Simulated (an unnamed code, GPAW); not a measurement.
**Energy-loss spectra of ScF (model structure) at finite momentum**

What would EELS show for ScF (model structure) at finite q? The cell was made here by substitution or stacking, whether or not such a phase is known. It was built so: All Cl replaced by F and La replaced by Sc in the R-3m structure of LaCl. The cell is first relaxed with the unnamed code.

Main program and level: GPAW 26.7.0; DFT, LDA, plane-wave PAW (GPAW data sets), scalar-relativistic, RPA, finite momentum transfer.

Most raw output is cut from this account.

## 1. Set-up

Symmetry: R-3m, No. 166, trigonal system. The conventional cell has a = 3.123 Å, b = 3.123 Å, c = 21.005 Å, α = 90.00°, β = 90.00°, γ = 120.00°. Nearest to Sc lie 3 F at 2.22 Å. F has 3 Sc at 2.22 Å nearest. All Cl replaced by F and La replaced by Sc in the R-3m structure of LaCl. Farther neighbours and most contacts between anions are not listed.

Coordinates:

```cif
data_structure
_symmetry_space_group_name_H-M 'P 1'
_symmetry_Int_Tables_number 1
_cell_length_a 7.2301
_cell_length_b 7.2301
_cell_length_c 7.2301
_cell_angle_alpha 24.943
_cell_angle_beta 24.943
_cell_angle_gamma 24.943
_cell_volume 59.13
loop_
_atom_site_label
_atom_site_type_symbol
_atom_site_fract_x
_atom_site_fract_y
_atom_site_fract_z
_atom_site_occupancy
Sc1 Sc 0.77899 0.77899 0.77899 1
Sc2 Sc 0.22101 0.22101 0.22101 1
F3 F 0.61570 0.61570 0.61570 1
F4 F 0.38430 0.38430 0.38430 1
```

## 2. Relaxation

The structure was built or cut out here, so it is relaxed before any spectrum is computed.

This step: DFT, LDA, plane-wave PAW, default files, scalar-relativistic, relaxation (unnamed code).

Contents of input.yaml:

```yaml
crystal:
  lattice:
    - [1.5613778619, 0.9014619289, 7.00170356]
    - [-1.5613778619, 0.9014619289, 7.00170356]
    - [0.0, -1.8029238578, 7.00170356]
  atoms:
    - { symbol: Sc, position: [0.77899, 0.77899, 0.77899] }
    - { symbol: Sc, position: [0.22101, 0.22101, 0.22101] }
    - { symbol: F, position: [0.6157, 0.6157, 0.6157] }
    - { symbol: F, position: [0.3843, 0.3843, 0.3843] }
kpoints:
  mp_grid: { grid: [8, 8, 8] }
scf:
  occupations: { method: fermi_dirac, width: 0.05 }
hamiltonian:
  xc: lda
output:
  forces: true
  stress: true
relax:
  f_tol: 0.02
  max_steps: 50
  cell: {}
```

On the command line:

```console
$ dft run input.yaml --threads 1 --pin off --max-ram 4096MiB --backend cpu --events-out ev --progress --plain --runs-dir out
```

It took 58 s on 1 thread of Arm Neoverse V2, shared host; peak memory 0.36 GiB.

The steps of the relaxation:

| step | energy less that of the first step (eV) | largest force component (eV/Å) | pressure (GPa) | volume (Å³) |
| --- | --- | --- | --- | --- |
| 1 | 0.0000 | 2.8100 | 0.41 | 59.13 |
| 2 | -0.3189 | 0.5545 | -3.02 | 62.73 |
| 3 | -0.4116 | 0.3092 | -1.81 | 61.55 |
| 4 | -0.4776 | 0.4005 | 0.35 | 60.10 |
| 5 | -0.5058 | 0.1898 | 0.59 | 58.98 |
| 6 | -0.5230 | 0.0463 | 0.60 | 57.87 |
| 7 | -0.5222 | 0.0375 | -0.33 | 58.29 |
| 8 | -0.5232 | 0.0112 | 0.03 | 58.08 |
| 9* | -0.5396 | 0.0123 | 0.42 | 58.08 |
| 10 | -0.5438 | 0.0328 | 0.50 | 57.58 |
| 11 | -0.5437 | 0.0026 | 0.09 | 57.94 |
| 12 | -0.5435 | 0.0020 | -0.01 | 58.01 |
| 13* | -0.5438 | 0.0016 | 0.00 | 58.01 |
| 14 | -0.5440 | 0.0067 | -0.03 | 57.97 |
| 15 | -0.5441 | 0.0015 | 0.01 | 57.96 |
| 16* | -0.5440 | 0.0015 | 0.00 | 57.96 |

Relaxation steps marked * repeat the geometry before them on a plane-wave basis chosen anew for their cell, so energy and pressure can jump there.

The run keeps the 12 symmetry operations that it works with, so distortions that break them were not tested.

| cell as run | before | after | change |
| --- | --- | --- | --- |
| a (Å) | 7.230 | 6.389 | -11.6 % |
| b (Å) | 7.230 | 6.389 | -11.6 % |
| c (Å) | 7.230 | 6.389 | -11.6 % |
| α (°) | 24.94 | 30.06 | +20.5 % |
| β (°) | 24.94 | 30.06 | +20.5 % |
| γ (°) | 24.94 | 30.06 | +20.5 % |
| volume (Å³/atom) | 14.78 | 14.49 | -2.0 % |

The atoms that moved most (Å, as changes of fractional coordinates times the final cell):

| atom | dx | dy | dz | length |
| --- | --- | --- | --- | --- |
| Sc1 | 0.000 | 0.000 | -0.263 | 0.263 |
| Sc2 | 0.000 | 0.000 | 0.263 | 0.263 |
| F3 | 0.000 | 0.000 | 0.115 | 0.115 |
| F4 | 0.000 | 0.000 | -0.115 | 0.115 |

The relaxed structure:

```xyz
4
Lattice="1.6567 0.9565 6.0963 -1.6567 0.9565 6.0963 0.0000 -1.9130 6.0963" Properties=species:S:1:pos:R:3 pbc="T T T"
Sc    0.0000    0.0000   13.9842
Sc    0.0000    0.0000    4.3049
F     0.0000    0.0000   11.3754
F     0.0000    0.0000    6.9136
```

The relaxation ends with a largest force component of 0.0015 eV/Å and a pressure of 0.00 GPa.

## 3. Ground state

The self-consistent density comes first; it also tells whether there is a gap, which decides the occupations and the need for a Drude term.

This step: DFT, LDA, plane-wave PAW (GPAW data sets), scalar-relativistic, ground state (GPAW 26.7.0).

Contents of gs.py:

```python
from ase import Atoms
from ase.dft.bandgap import bandgap
from gpaw import GPAW, PW, FermiDirac

atoms = Atoms(['Sc', 'Sc', 'F', 'F'],
              cell=[[1.656694156109, 0.956492816995, 6.096343260800],
                    [-1.656694156109, 0.956492816995, 6.096343260800],
                    [0.000000000000, -1.912985633989, 6.096343260800]],
              scaled_positions=[[0.764621192800, 0.764621192800, 0.764621192800],
                                [0.235378807200, 0.235378807200, 0.235378807200],
                                [0.621978651500, 0.621978651500, 0.621978651500],
                                [0.378021348500, 0.378021348500, 0.378021348500]],
              pbc=[True, True, True])
atoms.calc = GPAW(mode=PW(400), xc='LDA', kpts={'size': (8, 8, 8), 'gamma': True},
                  occupations=FermiDirac(0.05), maxiter=150, txt='gs.txt')
print('energy (eV)', atoms.get_potential_energy())
print('Fermi level (eV)', atoms.calc.get_fermi_level())
print('valence electrons', atoms.calc.get_number_of_electrons())
print('gap (eV)', bandgap(atoms.calc, output=None)[0])
print('direct gap (eV)', bandgap(atoms.calc, direct=True, output=None)[0])
atoms.calc.write('gs.gpw')
```

On the command line:

```console
$ OMP_NUM_THREADS=1 python gs.py
```

Read-outs, printed or worked out from the files:

| Property | Result |
| --- | --- |
| energy | -22.92 eV |
| Fermi energy | 6.922 eV |
| electrons | 36 |

There are states at the Fermi level within the smearing, so the occupations stay smeared.

## 4. Bands for the response

The response needs many more empty bands than the density does.

This step: DFT, LDA, plane-wave PAW (GPAW data sets), scalar-relativistic, bands at fixed density (GPAW 26.7.0).

Contents of nscf.py:

```python
from ase.dft.bandgap import bandgap
from gpaw import GPAW, FermiDirac

calc = GPAW('gs.gpw').fixed_density(kpts={'size': (12, 12, 12), 'gamma': True}, nbands=53, convergence={'bands': 47},
                                    occupations=FermiDirac(0.05), txt='nscf.txt')
print('gap (eV)', bandgap(calc, output=None)[0])
print('direct gap (eV)', bandgap(calc, direct=True, output=None)[0])
print('top band over the Fermi level (eV)', min(calc.get_eigenvalues(kpt=k)[46] for k in range(len(calc.get_ibz_k_points()))) - calc.get_fermi_level())
calc.write('full.gpw', mode='all')
```

On the command line:

```console
$ OMP_NUM_THREADS=1 python nscf.py
```

## 5. Loss at finite momentum

The inverse dielectric function at finite momentum is what electrons and inelastic X-rays measure.

This step: DFT, LDA, plane-wave PAW (GPAW data sets), scalar-relativistic, RPA, finite momentum transfer (GPAW 26.7.0).

Contents of eels.py:

```python
import numpy as np
from gpaw.response.df import DielectricFunction

df = DielectricFunction('full.gpw', frequencies={'type': 'nonlinear', 'domega0': 0.03, 'omega2': 8},
                        ecut=30,
                        eta=0.2,
                        nbands=47,
                        txt='df.txt')
for i, q_c in enumerate([[0.0833333333, 0.0833333333, 0.0000000000], [0.1666666667, 0.1666666667, 0.0000000000], [0.3333333333, 0.3333333333, 0.0000000000], [0.5000000000, 0.5000000000, 0.0000000000], [0.7500000000, 0.7500000000, 0.0000000000], [1.0000000000, 1.0000000000, 0.0000000000]]):
    df.get_eels_spectrum(xc='RPA', q_c=np.array(q_c), filename=f'eels_{i}.csv')
```

On the command line:

```console
$ OMP_NUM_THREADS=1 python eels.py
```

Read-outs, printed or worked out from the files:

| Quantity | Value |
| --- | --- |
| centre of weight of the strongest loss peak in the window | 14.02 eV |

The loss function −Im 1/ε(q,E) has structure finer than the step of the table below, so its rows give means over 1 eV, whole bins alone (the curve runs from 0 to 22.6 eV). Peaks (eV: height): q = 0.19 Å⁻¹ 6.7: 0.588, 13.8: 1.34; q = 0.38 Å⁻¹ 6.5: 0.582, 13.7: 1.23; q = 0.76 Å⁻¹ 5.9: 0.522, 13.6: 0.840; q = 1.15 Å⁻¹ 5.9: 0.490, 13.2: 0.574, 17.4: 0.570, 20.8: 0.516.

The momentum lies along (0.00, 0.95, 0.30); shown as far as the bands summed reach, 23 eV; sum at mesh points, not converged in k. Table of loss function −Im 1/ε(q,E) by energy loss; means over each step:

| energy loss (eV) | q = 0.19 Å⁻¹ | q = 0.38 Å⁻¹ | q = 0.76 Å⁻¹ | q = 1.15 Å⁻¹ |
| --- | --- | --- | --- | --- |
| 1 | 0.116 | 0.105 | 0.0751 | 0.0476 |
| 2 | 0.0941 | 0.0926 | 0.0885 | 0.0747 |
| 3 | 0.145 | 0.140 | 0.113 | 0.0907 |
| 4 | 0.200 | 0.186 | 0.150 | 0.122 |
| 5 | 0.228 | 0.251 | 0.251 | 0.205 |
| 6 | 0.403 | 0.407 | 0.465 | 0.424 |
| 7 | 0.455 | 0.428 | 0.292 | 0.215 |
| 8 | 0.299 | 0.285 | 0.229 | 0.171 |
| 9 | 0.295 | 0.262 | 0.197 | 0.176 |
| 10 | 0.313 | 0.290 | 0.253 | 0.211 |
| 11 | 0.432 | 0.407 | 0.358 | 0.301 |
| 12 | 0.615 | 0.580 | 0.502 | 0.412 |
| 13 | 0.982 | 0.958 | 0.762 | 0.546 |
| 14 | 1.24 | 1.13 | 0.764 | 0.515 |
| 15 | 0.891 | 0.888 | 0.727 | 0.503 |
| 16 | 0.717 | 0.724 | 0.696 | 0.551 |
| 17 | 0.666 | 0.673 | 0.676 | 0.542 |
| 18 | 0.532 | 0.558 | 0.606 | 0.541 |
| 19 | 0.488 | 0.499 | 0.515 | 0.472 |
| 20 | 0.482 | 0.488 | 0.488 | 0.448 |
| 21 | 0.464 | 0.461 | 0.470 | 0.489 |
| 22 | 0.428 | 0.403 | 0.386 | 0.406 |

## 6. Loss with ALDA

The adiabatic LDA kernel adds short-range exchange and correlation to the response; in crystals it binds no excitons.

This step: DFT, LDA, plane-wave PAW (GPAW data sets), scalar-relativistic, linear-response TDDFT with the ALDA kernel, finite momentum transfer (GPAW 26.7.0).

Contents of eels.py:

```python
import numpy as np
from gpaw.response.df import DielectricFunction

df = DielectricFunction('full.gpw', frequencies={'type': 'nonlinear', 'domega0': 0.03, 'omega2': 8},
                        ecut=30,
                        eta=0.2,
                        nbands=47,
                        txt='df.txt')
for i, q_c in enumerate([[0.0000000000, 0.2500000000, 0.0000000000], [0.0000000000, 0.5000000000, 0.0000000000]]):
    df.get_eels_spectrum(xc='ALDA', q_c=np.array(q_c), filename=f'eels_{i}.csv')
```

On the command line:

```console
$ OMP_NUM_THREADS=1 python eels.py
```

Numbers from this step:

| Item | Value |
| --- | --- |
| centre of weight of the strongest loss peak in the window | 14.04 eV |

The momentum lies along (-0.86, 0.49, 0.15); shown as far as the bands summed reach, 23 eV; sum at mesh points, not converged in k. The loss function −Im 1/ε(q,E) by energy loss; read off at these points:

| energy loss (eV) | q = 0.55 Å⁻¹ | q = 1.11 Å⁻¹ |
| --- | --- | --- |
| 0.00 | 0 | 0 |
| 0.50 | 0.0516 | 0.0573 |
| 1.00 | 0.118 | 0.0625 |
| 1.50 | 0.0771 | 0.0655 |
| 2.00 | 0.0815 | 0.0844 |
| 2.50 | 0.106 | 0.0880 |
| 3.00 | 0.131 | 0.0952 |
| 3.50 | 0.168 | 0.120 |
| 4.00 | 0.172 | 0.121 |
| 4.50 | 0.204 | 0.133 |
| 5.00 | 0.268 | 0.197 |
| 5.50 | 0.371 | 0.421 |
| 5.71 | 0.416 | 0.494 |
| 6.00 | 0.449 | 0.445 |
| 6.33 | 0.475 | 0.331 |
| 6.50 | 0.463 | 0.281 |
| 7.00 | 0.322 | 0.199 |
| 7.50 | 0.272 | 0.199 |
| 8.00 | 0.299 | 0.226 |
| 8.50 | 0.214 | 0.191 |
| 9.00 | 0.247 | 0.204 |
| 9.50 | 0.280 | 0.216 |
| 10.00 | 0.252 | 0.222 |
| 10.50 | 0.324 | 0.263 |
| 11.00 | 0.394 | 0.316 |
| 11.50 | 0.434 | 0.365 |
| 12.00 | 0.551 | 0.493 |
| 12.50 | 0.689 | 0.581 |
| 13.00 | 0.979 | 0.775 |
| 13.50 | 1.18 | 0.790 |
| 13.69 | 1.22 | 0.806 |
| 13.77 | 1.20 | 0.807 |
| 14.00 | 1.11 | 0.734 |
| 14.50 | 0.898 | 0.599 |
| 15.00 | 0.815 | 0.590 |
| 15.50 | 0.816 | 0.631 |
| 16.00 | 0.630 | 0.607 |
| 16.50 | 0.641 | 0.592 |
| 17.00 | 0.638 | 0.595 |
| 17.50 | 0.578 | 0.595 |
| 18.00 | 0.539 | 0.541 |
| 18.50 | 0.500 | 0.548 |
| 19.00 | 0.474 | 0.497 |
| 19.50 | 0.468 | 0.483 |
| 20.00 | 0.453 | 0.467 |
| 20.50 | 0.455 | 0.473 |
| 21.00 | 0.435 | 0.461 |
| 21.50 | 0.396 | 0.423 |
| 22.00 | 0.377 | 0.421 |
| 22.50 | 0.344 | 0.409 |

The most distinct maxima of the loss function −Im 1/ε(q,E) (q = 0.55 Å⁻¹) lie at 6.33 and 13.69 eV, the highest at 13.7 eV.

## 7. Summary of results

```json
{
 "centre of weight of the strongest loss peak in the window (loss at finite momentum, q = 0.19 per Å)": "14.0 eV",
 "centre of weight of the strongest loss peak in the window (loss with ALDA, q = 0.55 per Å)": "14.0 eV"
}
```

In words: At q = 0.19 Å⁻¹ the loss function has distinct maxima near 1.0 eV, 6.6 eV and 13.8 eV. Heights and fine structure depend on the k-mesh and the broadening typed. The window ends at 23 eV, and stronger loss can lie above it. 

[Machine, clock and banner lines and Python warnings are left out of the logs.]

[Logs are printed without paths, hosts, clocks, repeated set-up lines and the standing remarks that a program may print on its own settings, such as how far it seeks lower states.]

[Hosts, paths, dates, database ids (printed as entryN), source tags and the programs' standing remarks are cut or masked in the printed files.]
